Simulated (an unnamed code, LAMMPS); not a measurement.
**How settings change the result for liquid (Rb,Cs)F at 1080 K (72 atoms)**

One fixed geometry of liquid (Rb,Cs)F at 1080 K (72 atoms) is solved on a ladder of settings.

Program: the unnamed code. Level of theory: Kohn-Sham DFT, PBE, PAW (set soft_2), plane waves. Results are calculated unless marked as measured.

This is a report of a sequence of runs, with most program output left out.

## (1) Set-up

The cell holds 72 atoms: 18 Rb, 18 Cs and 36 F. Cell: a = 13.624 Å, b = 13.624 Å, c = 13.624 Å, α = 90.0°, β = 90.0°, γ = 90.0°. 72 atoms (18 Rb, 18 Cs, 36 F) placed at random at 3.03 g/cm³, melted at 1800 K for 10 ps at fixed volume with the Lennard-Jones and Coulomb ion parameters for SPC/E (Joung and Cheatham, J. Phys. Chem. B 112, 9020 (2008)), full charges. Snapshot at the end of a hold of 20 ps at 1080 K and fixed volume.

Limits known from the start: The network of bonds at the start is that of the classical potential that made the cell, and needn't be the one that DFT or experiment would give. The ion parameters were fitted for water, not for melts, so the starting structure of this cell may lie well off the real melt's. Sampling is at Γ alone, for a cell whose shortest periodic width is 14 Å. Spin–orbit coupling is left out, which matters for the levels of the heavy elements.

## (2) The classical run that made the cell

A classical potential supplies the starting structure, since it reaches far longer times than DFT.

This step: classical MD, Lennard-Jones and Coulomb ion parameters for SPC/E (Joung and Cheatham, J. Phys. Chem. B 112, 9020 (2008)), full charges (LAMMPS 22 Jul 2025 - Update 4).

The input, in.lmp:

```
# melt-quench of Rb18Cs18F36
units metal
atom_style charge
boundary p p p
region box block 0 13.6243 0 13.6243 0 13.6243
create_box 3 box
mass 1 85.4678   # Rb
mass 2 132.9055   # Cs
mass 3 18.9984   # F
create_atoms 1 random 18 825470 NULL overlap 2.2 maxtry 2000
create_atoms 2 random 18 825477 NULL overlap 2.2 maxtry 2000
create_atoms 3 random 36 825484 NULL overlap 2.2 maxtry 2000
pair_style lj/cut/coul/long 9.0
pair_modify mix arithmetic tail yes
pair_coeff 1 1 0.019302 3.0950   # Rb
pair_coeff 2 2 0.003897 3.6010   # Cs
pair_coeff 3 3 0.000321 4.0215   # F
set type 1 charge 1
set type 2 charge 1
set type 3 charge -1
kspace_style pppm 1.0e-4
neigh_modify delay 0 every 1 check yes
thermo_style custom step time temp pe press density
thermo_modify norm yes
timestep 0.002
thermo 100
min_style cg
minimize 1e-4 1e-4 200 2000
reset_timestep 0
velocity all create 1800 825471 mom yes dist gaussian
fix lim all nve/limit 0.05
fix lan all langevin 1800 1800 0.2 825472 zero yes
thermo 500
run 1000 post no
# [... 10 lines left out ...]
compute msd all msd com yes
thermo 2500
fix md all nvt temp 1080 1080 0.2
run 10000 post no
print "== T1080: mean square displacement over the hold $(c_msd[4]:%.2f) A^2"
unfix md
uncompute msd
write_dump all custom T1080.dump id type xs ys zs modify sort id
```

Launch:

```bash
$ lmp -in in.lmp -log none -nocite
```

## (3) Plane-wave single point

The first run fixes the reference, at a cutoff of 420 eV.

The input, input.yaml:

```yaml
crystal:
  lattice:
    - [13.6243, 0.0, 0.0]
    - [0.0, 13.6243, 0.0]
    - [0.0, 0.0, 13.6243]
  atoms:
    - { symbol: Rb, position: [0.79969, 0.48511, 0.5934] }
    - { symbol: Rb, position: [0.39293, 0.5462, 0.56421] }
    - { symbol: Rb, position: [0.53511, 0.96559, 0.34883] }
    - { symbol: Rb, position: [0.87856, 0.14152, 0.00046] }
    - { symbol: Rb, position: [0.51189, 0.31791, 0.7461] }
    - { symbol: Rb, position: [0.66286, 0.5998, 0.28344] }
    - { symbol: Rb, position: [0.6565, 0.34332, 0.45147] }
    - { symbol: Rb, position: [0.26027, 0.038, 0.23796] }
[... 60 atom lines left out ...]
    - { symbol: F, position: [0.47271, 0.74974, 0.81085] }
    - { symbol: F, position: [0.62318, 0.3369, 0.22746] }
    - { symbol: F, position: [0.55457, 0.54087, 0.69638] }
    - { symbol: F, position: [0.49918, 0.49686, 0.3843] }
kpoints:
  mp_grid: { grid: [1, 1, 1] }
hamiltonian:
  xc: pbe
scf:
  occupations: { method: fixed }
output:
  forces: true
  stress: true
  populations: true
  dos:
    method: { smearing: { sigma: 0.08 } }
    de: 0.1
    projected: { site_lists: { Cs: [Cs], F: [F], Rb: [Rb] } }
  eigenvalues: true
  write_density: true
  write_potential: true
  volumetric_format: npy
  elf: true
```

Launch:

```bash
$ dft run input.yaml --threads 4 --pin off --max-ram 8192MiB --backend cpu --events-out ev --progress --plain --runs-dir out
```

The job ended after 20 s (4 threads of AMD EPYC 9R45, shared host; peak memory 2.9 GiB; 71 s of CPU time).

The program notes that the exchange-correlation potential is rough where the density is thin.

Numbers from this run:

```yaml
free_energy: -190062.5847 eV
free_energy_per_atom: -2639.7581 eV/atom
scf_cycles: 9
pressure: -0.4668 GPa
r_m_s_force_component: 0.2777 eV/Å
longest_force: 1.158 eV/Å
fermi_energy: 1.22 eV
spacing_of_highest_filled_and_lowest_empty_level: 3.213 eV
spilling_of_the_projection: 0.006526
```

The r.m.s. force component of 0.28 eV/Å and the pressure of -0.47 GPa set the scale for the differences below.

## (4) Functional r2SCAN (500 eV)

The meta-GGA r2SCAN uses the kinetic energy density as well as the density and its gradient. Besides, the cutoff goes from 420 to 500 eV.

This step: Kohn-Sham DFT, r2SCAN, PAW (set soft_2), plane waves (unnamed code).

input.yaml, the sections that differ from step 3:

```yaml
hamiltonian:
  xc: r2scan
output:
  forces: true
  stress: true
  populations: intrinsic
  dos:
    method: { smearing: { sigma: 0.08 } }
    de: 0.1
    projected: { site_lists: { Cs: [Cs], F: [F], Rb: [Rb] } }
  eigenvalues: true
# crystal, kpoints, scf: as in step 3
```

Wall time 40 s (4 threads); peak memory 6.1 GiB; 2.5 min of CPU time.

Forces differ from the reference by 27 meV/Å r.m.s., 9.7 % of their size; the pressure by -0.67 GPa and the gap by +0.66 eV. It took 40 s and 10 cycles; the reference's time can't be set against it, since the two runs asked for unlike analyses.

## (5) Dispersion D3(BJ)+ATM

Semilocal functionals miss long-range dispersion, so a term for it is added. Such a term doesn't depend on the density, so the levels stay.

This step: Kohn-Sham DFT, PBE+D3(BJ) with three-body term, PAW (set soft_2), plane waves (unnamed code).

input.yaml, as its differences from that of step 4:

```diff
@@ -10,3 +10,4 @@
 hamiltonian:
-  xc: r2scan
+  xc: pbe
+  dispersion: d3bjatm
 scf:
@@ -18,3 +19,3 @@
   dos:
-    method: { smearing: { sigma: 0.08 } }
+    method: { smearing: { sigma: 0.15 } }
     de: 0.1
```

The job ended after 15 s (4 threads; peak memory 2.9 GiB; 52 s of CPU time).

Forces differ from the reference by 3.3 meV/Å r.m.s., 1.2 % of their size; the pressure by -0.42 GPa.

## (6) Charge -1 (smearing 0.025 eV, spin polarised)

One electron is added with the atoms held, which probes the frontier levels; spin is allowed. Besides, the occupations change to fermi-dirac smearing of 0.025 eV.

This step: Kohn-Sham DFT, PBE, PAW (set soft_2), plane waves (unnamed code).

input.yaml, the sections that differ from step 5:

```yaml
total_charge: -1
hamiltonian:
  xc: pbe
scf:
  occupations: { method: fermi_dirac, width: 0.025 }
output:
  forces: true
  stress: true
  populations: true
  dos:
    method: { smearing: { sigma: 0.1 } }
    de: 0.1
    projected: { site_lists: { Cs: [Cs], F: [F], Rb: [Rb] } }
  eigenvalues: true
  write_density: true
  write_potential: true
  volumetric_format: npy
magnetization:
  spin_polarized: true
# crystal, kpoints: as in step 5
```

The job ended after 23 s (4 threads; peak memory 4.5 GiB; 87 s of CPU time).

The program notes that spin was on with no starting moments.

Keys that differ from the reference: magnetization.spin_polarized = true, scf.occupations.method = "fermi_dirac", scf.occupations.width = 0.025 and total_charge = -1.

Forces differ from the reference by 17 meV/Å r.m.s., 6.3 % of their size. The charged cell sits on a uniform background, and 2 levels, counted over both spins, are partly filled, with a moment of 0.00 μB; smearing, self-interaction or a start without moments can each leave the charge so.

Numbers from this run:

| Property | Result |
| --- | --- |
| free energy | -190058.1977 eV |
| free energy per atom | -2639.6972 eV/atom |
| SCF cycles | 18 |
| pressure | -0.5757 GPa |
| r.m.s. force component | 0.2722 eV/Å |
| longest force | 1.144 eV/Å |
| Fermi energy | 4.4 eV |
| levels partly filled by over 2 per cent | 2 |
| spilling of the projection | 0.00662 |

Length of the force by element and coordination:

```
element  coordination  atoms  mean length of the force (eV/Å)  spread   least   most
     Cs           all     18                            0.468   0.217   0.201   1.14
     Cs             3      4                            0.398  0.0739   0.303  0.497
     Cs             4     12                            0.457   0.152   0.246  0.729
     Cs             5      2                            0.672   0.472   0.201   1.14
      F           all     36                            0.365   0.185  0.0778  0.934
      F             2      1                            0.643       0   0.643  0.643
      F             3      8                            0.378   0.134   0.197  0.664
      F             4     18                            0.396   0.209   0.102  0.934
      F             5      7                            0.267   0.111  0.0778  0.425
      F             6      2                            0.244   0.114   0.130  0.358
     Rb           all     18                            0.471   0.256   0.132   1.01
     Rb             3      4                            0.413   0.119   0.237  0.526
     Rb             4      7                            0.439   0.233   0.132  0.727
     Rb             5      7                            0.537   0.314   0.184   1.01
```

Löwdin charges by element and coordination (they lack the spilled electrons, 0.053 e an atom on average):

```
element  coordination  atoms  mean charge (e)  spread   least    most
     Cs           all     18            0.904  0.0107   0.876   0.921
     Cs             3      4            0.899  0.0094   0.883   0.906
     Cs             4     12            0.904  0.0102   0.876   0.917
     Cs             5      2            0.909   0.012   0.898   0.921
      F           all     36           -0.796  0.0036  -0.804  -0.788
      F             2      1           -0.792       0  -0.792  -0.792
      F             3      8           -0.797  0.0032  -0.804  -0.793
      F             4     18           -0.798  0.0035  -0.804  -0.792
      F             5      7           -0.794  0.0028  -0.797  -0.788
      F             6      2           -0.795  5.0e-4  -0.795  -0.794
     Rb           all     18            0.846  0.0085    0.83   0.862
     Rb             3      4            0.841   0.007   0.833   0.852
     Rb             4      7            0.845  0.0072   0.837   0.860
     Rb             5      7            0.849  0.0092    0.83   0.862
```

Density of states as counts of states in windows of 0.5 eV (from the Fermi level), total and the larger projections:

```csv
from (eV),to (eV),total up,total down,F p,Cs p,Cs s,Rb s
-10,-9.5,21.9,21.9,1.3,41.6,0.2,0.2
-9.5,-9,15.3,15.3,1.0,29.2,0.1,0.1
-9,-8.5,1.4,1.4,0.1,2.6,0.0,0.0
-8.5,-5.5,0.0,0.0,0.0,0.0,0.0,0.0
-5.5,-5,5.6,5.6,10.6,0.1,0.1,0.1
-5,-4.5,36.7,36.7,69.9,0.7,0.5,0.6
-4.5,-4,42.2,42.2,80.6,1.3,0.4,0.4
-4,-3.5,20.5,20.5,39.0,0.9,0.2,0.1
-3.5,-3,3.1,3.1,5.9,0.0,0.0,0.1
-3,-0.5,0.0,0.0,0.0,0.0,0.0,0.0
-0.5,0,0.4,0.4,0.0,0.0,0.3,0.4
0,0.5,0.6,0.6,0.0,0.0,0.5,0.5
0.5,1,2.6,2.6,0.2,0.1,1.7,2.3
1,1.5,3.4,3.4,0.2,0.1,2.2,2.9
1.5,2,7.7,7.7,0.5,0.2,5.5,4.5
2,2.5,10.6,10.6,0.5,0.1,4.8,4.6
2.5,3,14.0,14.0,0.4,0.1,3.8,3.3
```

Between -26 and -10 eV lie 247 more states.

The stored curve holds about 541 of the 577 electrons; the rest, give or take the few that broadening carries across the Fermi level, lie in deeper levels below its range.

The levels nearest the highest filled one (over half full), pooled over k-points and spins:

```csv
level less the highest filled one (eV),occupation
-0.101,1
-0.101,1
-0.0038,1
-0.0038,1
0,1
0,1
3.19,0.5
3.19,0.5
3.94,0
3.94,0
4.10,0
4.10,0
```

Electrostatic potential energy in the ab plane at fractional z = 0.000, with atoms of Rb and Cs and F within 0.2 Å of it. With pseudopotentials it is smooth inside the atoms' cores, unlike the true potential.

Ten even steps from '0' (-28 eV) to '9' (8 eV), each cell a mean:
```
62121258899999999999999999999999833898
51222147899999998888888999999999722798
74222378999999988755578899999999999998
88767889999999886211126888999999999999
99999999999999874122214789999999999999
52389999999999986211126899999999999999
00059998888999998755578999547999999998
75699876557899999998889995001899888889
99998731112689977999999998425998643357
88988621221479999999999999999987312125
88988742112688999999988889999986312125
89999876667889999998888777888888643357
99999999888999999999876323678888888889
99999999999999999999873000378899997799
99999999999999999999985212578999930039
99999999999999982279988777889999950049
99999999999999995589999899999999999999
99999999998899999999888899999999999999
99999999998899999986434689999988766789
99999999998889999852222268999874000268
89999999988889999741222268999861000058
89999999888889999863222578999875101378
88888888888999999988777899999998777888
86434678889999999999889999999999999998
```
Columns run along a (13.6 Å; values clipped at the 3rd and 97th percentile), rows up along b (13.6 Å). Atoms in or near the plane, at fractional coordinates: Rb at (0.88, 0.14), Cs at (0.51, 0.81), Cs at (0.55, 0.15), Cs at (0.09, 0.94), F at (0.91, 0.37), F at (0.04, 0.73), F at (0.71, 0.68).

Valence density in the ab plane at fractional z = 0.000, with atoms of Rb and Cs and F within 0.2 Å of it. It is the smooth field of the valence electrons, not physical close to the nuclei.

Ten steps, logarithmic in the rise over the least value, from '0' (0 e/Å³) to '9' (11 e/Å³), each cell a mean:
```
34444431000000000000000000000002466421
34424532000000000000000000000002476421
24444421000000001233321000000001233211
11222110000000013444443100000000000000
22210000000000013542453100000000000001
67741000000000013444443101111000000013
89952000000000011233321013565210000014
46531123332101233211000025998410011112
11111244454312354310000014675311344432
10001344345421233210000001221112454443
10000244444310011000000000000012454543
00000012332100000000001121100001344432
00000000000000000000013454310000112210
00000000000000000000024566420000134431
10000000000000123321013555310001369963
00000000000000246642101222100000268863
00000000000000245642000000000000123321
00001111000000012211111000000000001000
00001221000000000123444310000001333210
00000110000000000234444431000024566531
00000000001111111245324431000135656531
00000000001111221134444320000024565421
00111000000001111012222100000001232110
13344310000000000000000000000001222210
```
Columns run along a (13.6 Å), rows up along b (13.6 Å). Atoms in or near the plane, at fractional coordinates: Rb at (0.88, 0.14), Cs at (0.51, 0.81), Cs at (0.55, 0.15), Cs at (0.09, 0.94), F at (0.91, 0.37), F at (0.04, 0.73), F at (0.71, 0.68).

## (7) Functional revPBE

This functional strengthens the gradient correction of exchange, which tends to weaken binding against PBE.

This step: Kohn-Sham DFT, revPBE, PAW (set soft_2), plane waves (unnamed code).

input.yaml, the sections that differ from step 6:

```yaml
hamiltonian:
  xc: revpbe
scf:
  occupations: { method: fixed }
output:
  forces: true
  stress: true
  populations: intrinsic
  dos:
    method: { smearing: { sigma: 0.15 } }
    de: 0.1
    projected: { site_lists: { Cs: [Cs], F: [F], Rb: [Rb] } }
  eigenvalues: true
# crystal, kpoints: as in step 6
# total_charge: removed
# magnetization: removed
```

Elapsed: 13 s, on 4 threads; peak memory 2.9 GiB; 49 s of CPU time.

Forces differ from the reference by 42 meV/Å r.m.s., 15 % of their size; the pressure by +0.98 GPa and the gap by +0.18 eV.

## (8) All settings compared

Each row is set against the plane-wave reference (Kohn-Sham DFT, PBE, PAW (set soft_2), plane waves; r.m.s. force component 0.278 eV/Å). Times are for 4 threads of AMD EPYC 9R45, shared host. The reference's time includes ELF and grids, which some other runs skip.

```
                                          run  Δ force, r.m.s. (meV/Å)  share of r.m.s. force (%)  Δ pressure (GPa)  Δ gap (eV)  cycles  time  host memory (GiB)
                                    reference                        -                          -                 -           -       9  20 s                2.9
                   functional r2SCAN (500 eV)                     26.9                       9.67            -0.668        0.66      10  40 s                6.1
                        dispersion D3(BJ)+ATM                     3.26                       1.17            -0.422           0       9  15 s                2.9
charge -1 (smearing 0.025 eV, spin polarised)                     17.4                       6.28                 -           -      18  23 s                4.5
                            functional revPBE                     41.9                       15.1             0.984       0.177      10  13 s                2.9
```

[end of part 1 of 2]

[Logs are printed without paths, hosts, clocks, repeated set-up lines and the standing remarks that a program may print on its own settings, such as how far it seeks lower states.]

[Hosts, paths, dates, database ids (printed as entryN), source tags and the programs' standing remarks are cut or masked in the printed files.]
